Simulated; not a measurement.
# SiO2 (I2_12_12_1): G0W0 levels on several kinds of atomic data

Aim: G0W0 levels of SiO2 (I2_12_12_1) at Γ with PAW set soft_1, hard PAW, norm-conserving and all-electron data.

Method: G0W0 on LDA, plane waves, several kinds of atomic data.

Most raw output is cut from this account.

### Step 1. Set-up

The structure is orthorhombic, space group I2_12_12_1 (No. 24). The conventional cell has a = 4.115 Å, b = 4.420 Å, c = 15.572 Å, α = 90.00°, β = 90.00°, γ = 90.00°. Nearest to Si lie 4 O at 1.62 to 1.63 Å. Nearest to Si lie 4 O at 1.62 to 1.64 Å. O has 2 Si at 1.62 to 1.63 Å nearest. Nearest to O lie 2 Si at 1.62 Å. Nearest to O lie 2 Si at 1.64 Å. Farther neighbours and most contacts between anions are not listed.

As a file:

```cif
data_structure
_symmetry_space_group_name_H-M 'P 1'
_symmetry_Int_Tables_number 1
_cell_length_a 8.3512
_cell_length_b 8.3512
_cell_length_c 8.3512
_cell_angle_alpha 151.472
_cell_angle_beta 149.309
_cell_angle_gamma 42.395
_cell_volume 141.63
loop_
_atom_site_label
_atom_site_type_symbol
_atom_site_fract_x
_atom_site_fract_y
_atom_site_fract_z
_atom_site_occupancy
Si1 Si 0.56079 0.81079 0.75000 1
Si2 Si 0.93921 0.68921 0.25000 1
Si3 Si 0.81276 0.06276 0.75000 1
Si4 Si 0.68724 0.43724 0.25000 1
O5 O 0.70023 0.36797 0.81133 1
O6 O 0.05663 0.88890 0.68867 1
O7 O 0.79977 0.61110 0.66773 1
O8 O 0.44337 0.13203 0.83227 1
O9 O 0.25000 0.57920 0.32920 1
O10 O 0.75000 0.92080 0.17080 1
O11 O 0.56295 0.75000 0.31295 1
O12 O 0.93705 0.25000 0.18705 1
```

Geometry: measured cell, ions relaxed with LDA. The runs that relaxed it are not among those shown.

### Step 2. PAW set soft_1 data

Now the one-shot GW correction: screening in the RPA, then the self-energy of the levels asked for. This step takes PAW set soft_1 files.

This step: G0W0 on LDA, plane waves, PAW; PAW set soft_1.

File input.yaml:

```yaml
crystal:
  lattice:
    - [-2.0577, 2.21005, 7.7862]
    - [2.0577, -2.21005, 7.7862]
    - [2.0577, 2.21005, -7.7862]
  atoms:
    - { symbol: Si, position: [0.5607868973, 0.8107868973, 0.75] }
    - { symbol: Si, position: [0.9392131027, 0.6892131027, 0.25] }
    - { symbol: Si, position: [0.8127622467, 0.0627622467, 0.75] }
    - { symbol: Si, position: [0.6872377533, 0.4372377533, 0.25] }
    - { symbol: O, position: [0.7002343136, 0.367965519, 0.8113341253] }
    - { symbol: O, position: [0.0566313938, 0.8889001883, 0.6886658747] }
    - { symbol: O, position: [0.7997656864, 0.6110998117, 0.6677312054] }
    - { symbol: O, position: [0.4433686062, 0.132034481, 0.8322687946] }
    - { symbol: O, position: [0.25, 0.5792044113, 0.3292044113] }
    - { symbol: O, position: [0.75, 0.9207955887, 0.1707955887] }
    - { symbol: O, position: [0.5629544324, 0.75, 0.3129544324] }
    - { symbol: O, position: [0.9370455676, 0.25, 0.1870455676] }
kpoints:
  mp_grid: { grid: [4, 4, 4] }
hamiltonian:
  xc: lda
  pseudopotentials: { kind: paw, paw: { folder: soft_1 }, xc_functional: pbe }
scf:
  occupations: { method: fixed }
gw:
  n_empty_bands: 590
  ecut_chi: 150.0
  qp_bands: [v6, c3]
  qp_kpoints: [[0, 0, 0]]
  screening: { model: contour_deformation }
```

On the command line:

```bash
> dft run input.yaml --threads 4 --pin off --max-ram 138240MiB --backend cuda --events-out ev --progress --plain --runs-dir out --devices 1 --max-vram 26GiB
```

The job ended after 29 s (1 × NVIDIA H100 80GB HBM3 (shared by 3 runs) with 4 threads of AMD EPYC 7R13 (Zen 3), shared host; peak memory 2 GiB).

Numbers from this step:

| Quantity | Value |
| --- | --- |
| bands summed | 622 |
| RPA ε∞ on this mesh (eigenvalues) | 2.325, 2.589, 2.648 |
| plane waves in the screening matrix | 591 |
| q-points in the mesh | 64 |
| least direct G0W0 gap on the computed points | 8.561 eV |

### Step 3. Hard PAW data

This step: G0W0 on LDA, plane waves, PAW.

input.yaml: that of step 2 with these lines changed.

```diff
@@ -22,3 +22,3 @@
   xc: lda
-  pseudopotentials: { kind: paw, paw: { folder: soft_1 }, xc_functional: pbe }
+  pseudopotentials: { kind: paw, source: dft }
 scf:
```

It took 56 s on 1 × NVIDIA H100 80GB HBM3 (shared by 3 runs) with 4 threads; peak memory 3.5 GiB.

This step gave:

- bands summed: 622
- RPA ε∞ on this mesh (eigenvalues): 2.323, 2.585, 2.644
- plane waves in the screening matrix: 591
- q-points in the mesh: 64
- least direct G0W0 gap on the computed points: 8.603 eV

### Step 4. Norm-conserving data

This step: G0W0 on LDA, plane waves, norm-conserving pseudopotentials.

input.yaml: that of step 3 with these lines changed.

```diff
@@ -22,3 +22,3 @@
   xc: lda
-  pseudopotentials: { kind: paw, source: dft }
+  pseudopotentials: { kind: nc }
 scf:
```

Elapsed: 76 s, on 1 × NVIDIA H100 80GB HBM3 (shared by 3 runs) with 4 threads; peak memory 4.1 GiB.

Numbers from this step:

```yaml
bands_summed: 622
rpa_eps_infinity_on_this_mesh_eigenvalues: 2.315, 2.576, 2.635
plane_waves_in_the_screening_matrix: 591
least_direct_g0w0_gap_on_the_computed_points: 8.653 eV
```

### Step 5. All-electron data

This step: G0W0 on LDA, plane waves, all-electron datasets made for the crystal.

input.yaml: that of step 4 with these lines changed.

```diff
@@ -22,3 +22,3 @@
   xc: lda
-  pseudopotentials: { kind: nc }
+  pseudopotentials: { kind: all_electron }
 scf:
```

It took 3.4 min on 1 × NVIDIA H100 80GB HBM3 (shared by 3 runs) with 4 threads; peak memory 11 GiB; 6.5 min of CPU time.

This step gave:

```
bands summed                                 : 650
RPA ε∞ on this mesh (eigenvalues)            : 2.332, 2.602, 2.663
plane waves in the screening matrix          : 591
least direct G0W0 gap on the computed points : 8.554 eV
```

### Step 6. The levels at Γ

LDA levels at Γ, in eV from the top filled level at Γ, which need not be the valence top:

| band | PAW set soft_1 | hard PAW | norm-conserving | all-electron |
| --- | --- | --- | --- | --- |
| v6 | -1.335 | -1.338 | -1.340 | -1.340 |
| v5 | -0.573 | -0.575 | -0.581 | -0.575 |
| v4 | -0.322 | -0.322 | -0.319 | -0.322 |
| v3 | -0.145 | -0.144 | -0.139 | -0.146 |
| v2 | -0.108 | -0.109 | -0.109 | -0.106 |
| v1 | 0.000 | 0.000 | 0.000 | 0.000 |
| c1 | 5.447 | 5.451 | 5.484 | 5.456 |
| c2 | 7.586 | 7.581 | 7.595 | 7.580 |
| c3 | 7.674 | 7.666 | 7.679 | 7.671 |

G0W0 levels at Γ, in eV from the top filled level at Γ, which need not be the valence top:

| band | PAW set soft_1 | hard PAW | norm-conserving | all-electron |
| --- | --- | --- | --- | --- |
| v6 | -1.427 | -1.419 | -1.426 | -1.431 |
| v5 | -0.598 | -0.592 | -0.603 | -0.600 |
| v4 | -0.370 | -0.369 | -0.364 | -0.369 |
| v3 | -0.188 | -0.189 | -0.182 | -0.188 |
| v2 | -0.115 | -0.117 | -0.116 | -0.112 |
| v1 | 0.000 | 0.000 | 0.000 | 0.000 |
| c1 | 8.561 | 8.603 | 8.653 | 8.554 |
| c2 | 10.782 | 10.832 | 10.839 | 10.759 |
| c3 | 11.102 | 11.123 | 11.149 | 11.071 |

Times are wall times on 1 × NVIDIA H100 80GB HBM3 (shared by 3 runs) with 4 threads of AMD EPYC 7R13 (Zen 3), shared host, good to a factor of about two.

| data | cutoff (eV) | plane waves | electrons | time | host memory (GiB) |
| --- | --- | --- | --- | --- | --- |
| PAW set soft_1 | 420 | 2739 | 64.0 | 29 s | 2.0 |
| hard PAW | 930 | 9103 | 64.0 | 56 s | 3.5 |
| norm-conserving | 1143 | 12373 | 64.0 | 76 s | 4.1 |
| all-electron | 2640 | 43607 | 120.0 | 3.4 min | 11 |

### Step 7. Summary of results

| Quantity | Value |
| --- | --- |
| PAW set soft_1 | direct gap at Γ 8.56 eV (start 5.45 eV) |
| hard PAW | direct gap at Γ 8.60 eV (start 5.45 eV) |
| norm-conserving | direct gap at Γ 8.65 eV (start 5.48 eV) |
| all-electron | direct gap at Γ 8.55 eV (start 5.46 eV) |
| settings | 4×4×4 mesh, 590 empty bands, screening to 150 eV |

What this shows: Against the all-electron run, the direct G0W0 gap at Γ differs by +0.01 eV (PAW set soft_1), +0.05 eV (hard PAW) and +0.10 eV (norm-conserving), and the starting gap by −0.01, −0.005 and +0.03 eV. The largest difference in any level is +0.10 eV, for c1 on norm-conserving data. All runs share mesh, empty bands and screening cutoff, which are modest; harder data converge more slowly in bands, so part of the differences is basis error.

[Paths, hosts, dates, memory and timing lines, banners, echoed tables and standing remarks are left out of the program output.]

[Logs are printed without paths, hosts, clocks, repeated set-up lines and the standing remarks that a program may print on its own settings, such as how far it seeks lower states.]

[Runs of the session that timed out or met a known fault of the program may be left out.]

[Cells called generated may have been cut or substituted from an entry of the Crystallography Open Database or the Materials Project.]

[Hosts, paths, dates, database ids (printed as entryN), source tags and the programs' standing remarks are cut or masked in the printed files.]
